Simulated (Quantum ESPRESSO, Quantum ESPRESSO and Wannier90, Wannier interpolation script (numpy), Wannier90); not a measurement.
**MnHg: Hall response under strain**

How sensitive is the Hall response of MnHg to the lattice?

Calculated with Quantum ESPRESSO and Wannier90; PBE, plane waves, spinors with spin–orbit coupling; Wannier interpolation.

Most raw output is cut from this account.

## Step 1: The starting structure

Symmetry: P4/mmm, No. 123, tetragonal system. The conventional cell has a = 3.288 Å, b = 3.288 Å, c = 3.313 Å, α = 90.00°, β = 90.00°, γ = 90.00°. Nearest to Mn lie 8 Hg at 2.85 Å. Hg has 8 Mn at 2.85 Å nearest. Farther neighbours are not listed.

As a file:

```cif
data_structure
_symmetry_space_group_name_H-M 'P 1'
_symmetry_Int_Tables_number 1
_cell_length_a 3.2880
_cell_length_b 3.2880
_cell_length_c 3.3130
_cell_angle_alpha 90.000
_cell_angle_beta 90.000
_cell_angle_gamma 90.000
_cell_volume 35.82
loop_
_atom_site_label
_atom_site_type_symbol
_atom_site_fract_x
_atom_site_fract_y
_atom_site_fract_z
_atom_site_occupancy
Mn1 Mn 0.50000 0.50000 0.50000 1
Hg2 Hg 0.00000 0.00000 0.00000 1
```

The cell is taken from the Crystallography Open Database. 

## Step 2: SCF on spinors, Quantum ESPRESSO

Anomalous and spin Hall currents need spin–orbit coupling here, so the states are spinors from the start. The run fixes the density and the energy scale for the windows of the Wannier step. With the coupling on, the direction of the moments lowers the symmetry and decides which components may be finite.

Starting order: parallel moments, majority spin along (0.00, 0.00, 1.00).

File scf.in:

```
&control
  calculation = 'scf', prefix = 'w', outdir = './tmp', pseudo_dir = './pseudo'
/
&system
  ibrav = 0, nat = 2, ntyp = 2
  ecutwfc = 82
  occupations = 'smearing', smearing = 'fd', degauss = 0.003675
  nbnd = 55
  noncolin = .true., lspinorb = .true.
  starting_magnetization(1) = 0.350, angle1(1) = 0.0000, angle2(1) = 0.0000
/
&electrons
  conv_thr = 1e-09, mixing_beta = 0.4, mixing_mode = 'plain', electron_maxstep = 100
/
CELL_PARAMETERS angstrom
 3.28800000 0.00000000 0.00000000
 0.00000000 3.28800000 0.00000000
 0.00000000 0.00000000 3.31300000
ATOMIC_SPECIES
 Mn 1.0 Mn.upf
 Hg 1.0 Hg.upf
ATOMIC_POSITIONS crystal
 Mn 0.50000000 0.50000000 0.50000000
 Hg 0.00000000 0.00000000 0.00000000
K_POINTS automatic
 6 6 6 0 0 0
```

Launch:

```bash
$ OMP_NUM_THREADS=1 mpirun -n 4 pw.x -nk 4 -in scf.in > scf.out
```

Wall time 53 s (4 MPI ranks of Arm Neoverse V2, shared host).

Numbers from this step:

```yaml
fermi_energy: 16.71 eV
magnetization: 0, 0, 3.98 μB
absolute_magnetization: 4.21 μB
```

The run ends ferromagnetic, in the typed pattern.

## Step 3: States on the Wannier mesh

This interface needs every point of a uniform mesh, without symmetry, and many empty states for the outer window.

File nscf.in:

```
&control
  calculation = 'nscf', prefix = 'w', outdir = './tmp', pseudo_dir = './pseudo', verbosity = 'low'
/
&system
  ibrav = 0, nat = 2, ntyp = 2
  ecutwfc = 82
  occupations = 'smearing', smearing = 'fd', degauss = 0.003675
  nbnd = 90
  noncolin = .true., lspinorb = .true.
  starting_magnetization(1) = 0.350, angle1(1) = 0.0000, angle2(1) = 0.0000
  nosym = .true., noinv = .true.
/
&electrons
  conv_thr = 1e-09, mixing_beta = 0.4, mixing_mode = 'plain', electron_maxstep = 100, diago_full_acc = .true.
/
CELL_PARAMETERS angstrom
 3.28800000 0.00000000 0.00000000
 0.00000000 3.28800000 0.00000000
 0.00000000 0.00000000 3.31300000
ATOMIC_SPECIES
 Mn 1.0 Mn.upf
 Hg 1.0 Hg.upf
ATOMIC_POSITIONS crystal
 Mn 0.50000000 0.50000000 0.50000000
 Hg 0.00000000 0.00000000 0.00000000
K_POINTS crystal
64
 0.0000000000 0.0000000000 0.0000000000 0.01562500
 0.0000000000 0.0000000000 0.2500000000 0.01562500
 0.0000000000 0.0000000000 0.5000000000 0.01562500
 ... (the rest of the uniform mesh)
```

Launch:

```bash
$ OMP_NUM_THREADS=1 mpirun -n 4 pw.x -nk 4 -in nscf.in > nscf.out
```

Wall time 1.7 min (4 MPI ranks).

## Step 4: The interface to Wannier90

Overlaps between neighbouring points give spreads and the position operator; the spin matrices serve the spin current.

File pw2wan.in:

```
&inputpp
  outdir = './tmp', prefix = 'w', seedname = 'w'
  write_mmn = .true., write_amn = .true., write_spn = .true., spn_formatted = .true.
/
```

Launch:

```bash
$ OMP_NUM_THREADS=1 mpirun -n 4 pw2wannier90.x -in pw2wan.in > pw2wannier90.out
```

Wall time 24 s (4 MPI ranks).

## Step 5: Wannier90

The subspace is chosen for smoothness across the zone with the frozen states kept; with no localisation steps the functions are the projections of the trial orbitals on that subspace.

File w.win:

```
num_wann = 36
num_bands = 74
exclude_bands = 1-16
dis_win_max = 51.94
dis_froz_max = 19.71
dis_num_iter = 100
dis_conv_tol = 1e-7
dis_mix_ratio = 0.8
num_iter = 0
conv_tol = 1e-6
conv_window = 4
num_print_cycles = 50
guiding_centres = true
spinors = true
spn_formatted = true
write_u_matrices = true
begin projections
f=0.500000,0.500000,0.500000:s;p;d
f=0.000000,0.000000,0.000000:s;p;d
end projections
begin unit_cell_cart
ang
 3.28800000 0.00000000 0.00000000
 0.00000000 3.28800000 0.00000000
 0.00000000 0.00000000 3.31300000
end unit_cell_cart
begin atoms_frac
Mn 0.50000000 0.50000000 0.50000000
Hg 0.00000000 0.00000000 0.00000000
end atoms_frac
mp_grid = 4 4 4
begin kpoints
 0.0000000000 0.0000000000 0.0000000000
 0.0000000000 0.0000000000 0.2500000000
 0.0000000000 0.0000000000 0.5000000000
 ... (the rest of the uniform mesh)
end kpoints
```

Launch:

```bash
$ OMP_NUM_THREADS=1 mpirun -n 4 wannier90.x w > wannier90.out
```

This step gave:

```yaml
gauge_invariant_spread: 25.74 Å²
diagonal_spread: 5.47e-4 Å²
off_diagonal_spread: 18.96 Å²
total_spread: 44.69 Å²
```

Interpolated by postw90 (geninterp) along a path through the zone, the model misses the run's bands near the Fermi energy by 11 meV r.m.s. (58 meV at most).

## Step 6: Sums over the zone

The Berry curvature peaks sharply where spin–orbit coupling splits states near the Fermi energy, so the sum is repeated on finer meshes, and a temperature smooths the occupation step.

A script takes Wannier90's subspace and gauge as they are, with no iterations of its own, and reads the exact spin matrices. Pairs of states closer than 0.02 eV are damped in the spin and orbital sums (the key broadening serves the optics alone). Meshes are rounded to multiples of the Wannier mesh, and the results are averaged over the point group, which imposes its zeros and equalities. Vectors are given as (σ_yz, σ_zx, σ_xy). The axis is that of the majority spin, which the programs print as a positive magnetization (up less down electrons); the magnetic moment of electrons points against their spin, so papers that count along it give the other sign.

File berry.in:

```
seed = w
model = wannier90
reduce_mesh = true
fermi_energy = 16.70690
temperature = 300
threads = 4
electrons = 19
moments = -0.000 -0.000 3.929  0.000 -0.000 -0.015
meshes = 28 28 28  64 64 64  96 96 96
outer_window = 6.65 51.94
frozen_window = 6.65 19.71
broadening = 0.2
plane = -0.5 -0.0 -0.5  1 0 0  0 0 1
plane_points = 61
node_window = 0.2
node_mesh = 14
```

Launch:

```bash
$ python berry.py berry.in
```

Wall time 99 s (4 threads); peak memory 0.36 GiB.

Counting electrons on the dense mesh moves the Fermi energy by -60 meV from the typed one; the mesh and smearing of the self-consistent run and the miss of the model all enter. All sums of the script use the moved value.

The model follows the run's bands within 1.5 eV of the Fermi energy to 11 meV r.m.s. and 58 meV at worst, inside the 50 and 400 meV that were set as limits.

On the meshes from coarse to fine the Hall conductivity along the spin axis at 300 K reads 27, 19 and 17 S/cm. The value is small, and the last step changes it by about 2.

On the meshes from coarse to fine the spin Hall component z:xy at 300 K reads 113, 111 and 110 (hbar/e) S/cm. The last step changes it by under 1 %, so at the Fermi energy the sum has settled for this model.

T = 300 K, mesh [96, 96, 96]. Anomalous Hall conductivity, xy against shift of the Fermi energy, zero at the neutral filling:

| shift of the Fermi energy (eV) | anomalous Hall conductivity, xy (S/cm) |
| --- | --- |
| -1.50 | -149 |
| -1.40 | -180 |
| -1.35 | -207 |
| -1.25 | -256 |
| -1.20 | -240 |
| -1.10 | -233 |
| -1.00 | -262 |
| -0.95 | -304 |
| -0.85 | -377 |
| -0.75 | -412 |
| -0.70 | -404 |
| -0.60 | -278 |
| -0.55 | -266 |
| -0.45 | -256 |
| -0.35 | -198 |
| -0.30 | -154 |
| -0.20 | -77.9 |
| -0.10 | -23.7 |
| -0.05 | -1.9 |
| 0.00 | 17.2 |
| 0.05 | 33.9 |
| 0.10 | 51.2 |
| 0.20 | 35.5 |
| 0.30 | -74.5 |
| 0.35 | -104 |
| 0.45 | -229 |
| 0.55 | -326 |
| 0.60 | -393 |
| 0.70 | -288 |
| 0.75 | 34.2 |
| 0.85 | 356 |
| 0.95 | 255 |
| 1.00 | 130 |
| 1.10 | 93.9 |
| 1.20 | -47.2 |
| 1.25 | -229 |
| 1.35 | -52.1 |
| 1.40 | 228 |
| 1.50 | 284 |

T = 300 K, mesh [96, 96, 96]. Table of spin Hall conductivity, z:xy by shift of the Fermi energy, zero at the neutral filling:

| shift of the Fermi energy (eV) | spin Hall conductivity, z:xy ((hbar/e) S/cm) |
| --- | --- |
| -1.50 | 261 |
| -1.40 | 211 |
| -1.35 | 186 |
| -1.25 | 152 |
| -1.20 | 143 |
| -1.10 | 137 |
| -1.00 | 128 |
| -0.95 | 122 |
| -0.85 | 137 |
| -0.75 | 188 |
| -0.70 | 198 |
| -0.60 | 171 |
| -0.55 | 168 |
| -0.45 | 168 |
| -0.35 | 159 |
| -0.30 | 152 |
| -0.20 | 139 |
| -0.10 | 127 |
| -0.05 | 119 |
| 0.00 | 110 |
| 0.05 | 99.2 |
| 0.10 | 85.7 |
| 0.20 | 39.3 |
| 0.30 | -22.8 |
| 0.35 | -48.6 |
| 0.45 | -150 |
| 0.55 | -234 |
| 0.60 | -261 |
| 0.70 | -263 |
| 0.75 | -199 |
| 0.85 | -166 |
| 0.95 | -153 |
| 1.00 | -138 |
| 1.10 | -76 |
| 1.20 | 15.9 |
| 1.25 | 79.4 |
| 1.35 | -20.9 |
| 1.40 | -42.2 |
| 1.50 | -27.5 |

## Step 7: SCF on spinors, Quantum ESPRESSO

The cell is changed (axial strain +0.040, counted from the unstrained cell), and the chain is run anew.

Starting order: parallel moments, majority spin along (0.00, 0.00, 1.00).

The cell differs from the one that the last finished run ended in (a 3.288 → 3.224 Å, b 3.288 → 3.224 Å, c 3.313 → 3.446 Å).

Changes to scf.in since step 2:

```diff
@@ -15,5 +15,5 @@
 CELL_PARAMETERS angstrom
- 3.28800000 0.00000000 0.00000000
- 0.00000000 3.28800000 0.00000000
- 0.00000000 0.00000000 3.31300000
+ 3.22414926 0.00000000 0.00000000
+ 0.00000000 3.22414926 0.00000000
+ 0.00000000 0.00000000 3.44552000
 ATOMIC_SPECIES
@@ -25,2 +25,2 @@
 K_POINTS automatic
- 6 6 6 0 0 0
+ 7 7 6 0 0 0
```

Launch:

```bash
$ OMP_NUM_THREADS=1 mpirun -n 4 pw.x -nk 4 -in scf.in > scf.out
```

The job ended after 56 s (4 MPI ranks).

Numbers from this step:

```
Fermi energy           : 16.63 eV
magnetization          : 0, 0, 3.93 μB
absolute magnetization : 4.2 μB
```

The run ends ferromagnetic, in the typed pattern.

## Step 8: Wannier90

Wannier90 is run for this member, with no localisation steps.

Changes to w.win since step 5:

```diff
@@ -3,4 +3,4 @@
 exclude_bands = 1-16
-dis_win_max = 51.94
-dis_froz_max = 19.71
+dis_win_max = 52.85
+dis_froz_max = 19.63
 dis_num_iter = 100
@@ -22,5 +22,5 @@
 ang
- 3.28800000 0.00000000 0.00000000
- 0.00000000 3.28800000 0.00000000
- 0.00000000 0.00000000 3.31300000
+ 3.22414926 0.00000000 0.00000000
+ 0.00000000 3.22414926 0.00000000
+ 0.00000000 0.00000000 3.44552000
 end unit_cell_cart
```

Launch:

```bash
$ OMP_NUM_THREADS=1 mpirun -n 4 wannier90.x w > wannier90.out
```

Numbers from this step:

- gauge-invariant spread: 25.37 Å²
- diagonal spread: 2.23e-4 Å²
- off-diagonal spread: 18.67 Å²
- total spread: 44.04 Å²

Interpolated by postw90 (geninterp) along a path through the zone, the model misses the run's bands near the Fermi energy by 13 meV r.m.s. (81 meV at most).

## Step 9: Sums over the zone

The same sums are made on Wannier90's model.

File berry.in:

```
seed = w
model = wannier90
reduce_mesh = true
fermi_energy = 16.63026
temperature = 300
threads = 4
electrons = 19
moments = 0.000 -0.000 3.905  0.000 -0.000 -0.028
meshes = 28 28 28  64 64 64  96 96 96
outer_window = 6.65 52.85
frozen_window = 6.65 19.63
broadening = 0.2
plane = -0.5 -0.0 -0.5  1 0 0  0 0 1
plane_points = 61
node_window = 0.2
node_mesh = 14
```

Launch:

```bash
$ python berry.py berry.in
```

The job ended after 98 s (4 threads; peak memory 0.36 GiB; 6.1 min of CPU time).

The model follows the run's bands within 1.5 eV of the Fermi energy to 13 meV r.m.s. and 81 meV at worst, inside the 50 and 400 meV that were set as limits.

On the meshes from coarse to fine the Hall conductivity along the spin axis at 300 K reads 13, 15 and 15 S/cm. The value is small.

On the meshes from coarse to fine the spin Hall component z:xy at 300 K reads 135, 139 and 135 (hbar/e) S/cm. The last step changes it by about 3 %, so at the Fermi energy the sum has settled for this model.

## Step 10: The other members

The remaining members follow the same steps, on meshes that follow the cell. Their meshes and the values on the three meshes of the zone sum are listed; a run whose values don't stand shows the reason.

| run | SCF mesh | Wannier mesh | finest sum | net moment (μB) | Hall value where the run is magnetic, else spin Hall, on the three meshes |
| --- | --- | --- | --- | --- | --- |
| axial strain +0.080 | 7×7×6 | 4×4×4 | 96×96×96 | 3.90 | -59, -49, -32 |
| axial strain -0.040 | 6×6×7 | 4×4×4 | 96×96×96 | 4.02 | -79, -80, -79 |
| axial strain +0.020 | 7×7×6 | 4×4×4 | 96×96×96 | 3.95 | 2, 10, 15 |

## Step 11: The runs together

| run | Hall conductivity along the spin axis (S/cm) | spin Hall conductivity ((hbar/e) S/cm) | miss along the path near the Fermi energy, r.m.s. (eV) |
| --- | --- | --- | --- |
| unstrained | 17 | 110 | 0.0107 |
| axial strain +0.040 | 15 | 135 | 0.0134 |
| axial strain +0.080 | -32 | 119 | 0.0121 |
| axial strain -0.040 | -79 | 64 | 0.0125 |
| axial strain +0.020 | 15 | 128 | 0.0114 |

The runs together. The anomalous Hall conductivity by shift of the Fermi energy, zero at the neutral filling:

| shift of the Fermi energy (eV) | unstrained (S/cm) | axial strain +0.040 (S/cm) | axial strain +0.080 (S/cm) | axial strain -0.040 (S/cm) | axial strain +0.020 (S/cm) |
| --- | --- | --- | --- | --- | --- |
| -1.50 | -149 | -102 | -56.3 | -183 | -141 |
| -1.35 | -207 | -200 | -95.8 | -204 | -226 |
| -1.20 | -240 | -206 | -121 | -248 | -227 |
| -1.05 | -238 | -209 | -173 | -222 | -247 |
| -0.90 | -354 | -414 | -290 | -286 | -396 |
| -0.75 | -412 | -480 | -465 | -306 | -450 |
| -0.60 | -278 | -334 | -430 | -209 | -299 |
| -0.45 | -256 | -312 | -374 | -199 | -278 |
| -0.30 | -154 | -202 | -284 | -140 | -172 |
| -0.15 | -48.6 | -82.4 | -133 | -87.9 | -62.4 |
| 0.00 | 17.2 | 14.8 | -32.1 | -79.5 | 15.4 |
| 0.15 | 68.2 | 21.6 | -18.2 | 48.2 | 37.8 |
| 0.30 | -74.5 | -132 | -49.4 | -239 | -149 |
| 0.45 | -229 | -136 | -85.6 | -359 | -178 |
| 0.60 | -393 | -146 | -116 | -380 | -166 |
| 0.75 | 34.2 | 37.4 | -145 | -422 | 287 |
| 0.90 | 367 | 242 | 185 | 217 | 263 |
| 1.05 | 102 | 72.3 | 79.7 | 226 | 56.5 |
| 1.20 | -47.2 | -35 | 98.5 | 132 | -81.4 |
| 1.35 | -52.1 | -134 | -125 | -106 | -74.3 |
| 1.50 | 284 | -51.3 | 123 | 518 | 200 |

## Step 12: Outcome

```
Hall conductivity along the spin axis, unstrained          : 17 S/cm
Hall conductivity along the spin axis, axial strain +0.040 : 15 S/cm
Hall conductivity along the spin axis, axial strain +0.080 : -32 S/cm, in doubt
Hall conductivity along the spin axis, axial strain -0.040 : -79 S/cm
Hall conductivity along the spin axis, axial strain +0.020 : 15 S/cm
```

In words: The Hall conductivity along the spin axis changes sign within the series. Atoms moved with the cell and were not relaxed. In doubt for axial strain +0.080: the Hall value (not converged in the mesh). The net moments of the self-consistent runs, an atom, are 1.99 μB (unstrained), 1.97 μB (axial strain +0.040), 1.95 μB (axial strain +0.080), 2.01 μB (axial strain -0.040) and 1.98 μB (axial strain +0.020). The last mesh step of the sums reaches 17 S/cm, and differences under that aren't resolved. Axial strain changes the main axis by the stated share at fixed volume. Only the intrinsic part is computed; wherever there are carriers, scattering adds side-jump and skew parts of either sign. The typed magnetic state was kept; it was not shown to be the lowest, and a real sample may order otherwise.

[Logs and program files are shortened in this print: banners, set-up blocks, solver, clock and traceback lines can be left out without a mark of their own.]

[Logs are printed without paths, hosts, clocks, repeated set-up lines and the standing remarks that a program may print on its own settings, such as how far it seeks lower states.]

[Hosts, paths, dates, database ids (printed as entryN), source tags and the programs' standing remarks are cut or masked in the printed files.]

[Where a cell is said to come from a database of computed structures, the database is the Materials Project.]

[Lattice constants of own cells that a recipe calls measured were typed without a cited source.]

[This study's Quantum ESPRESSO runs used version 7.5.]
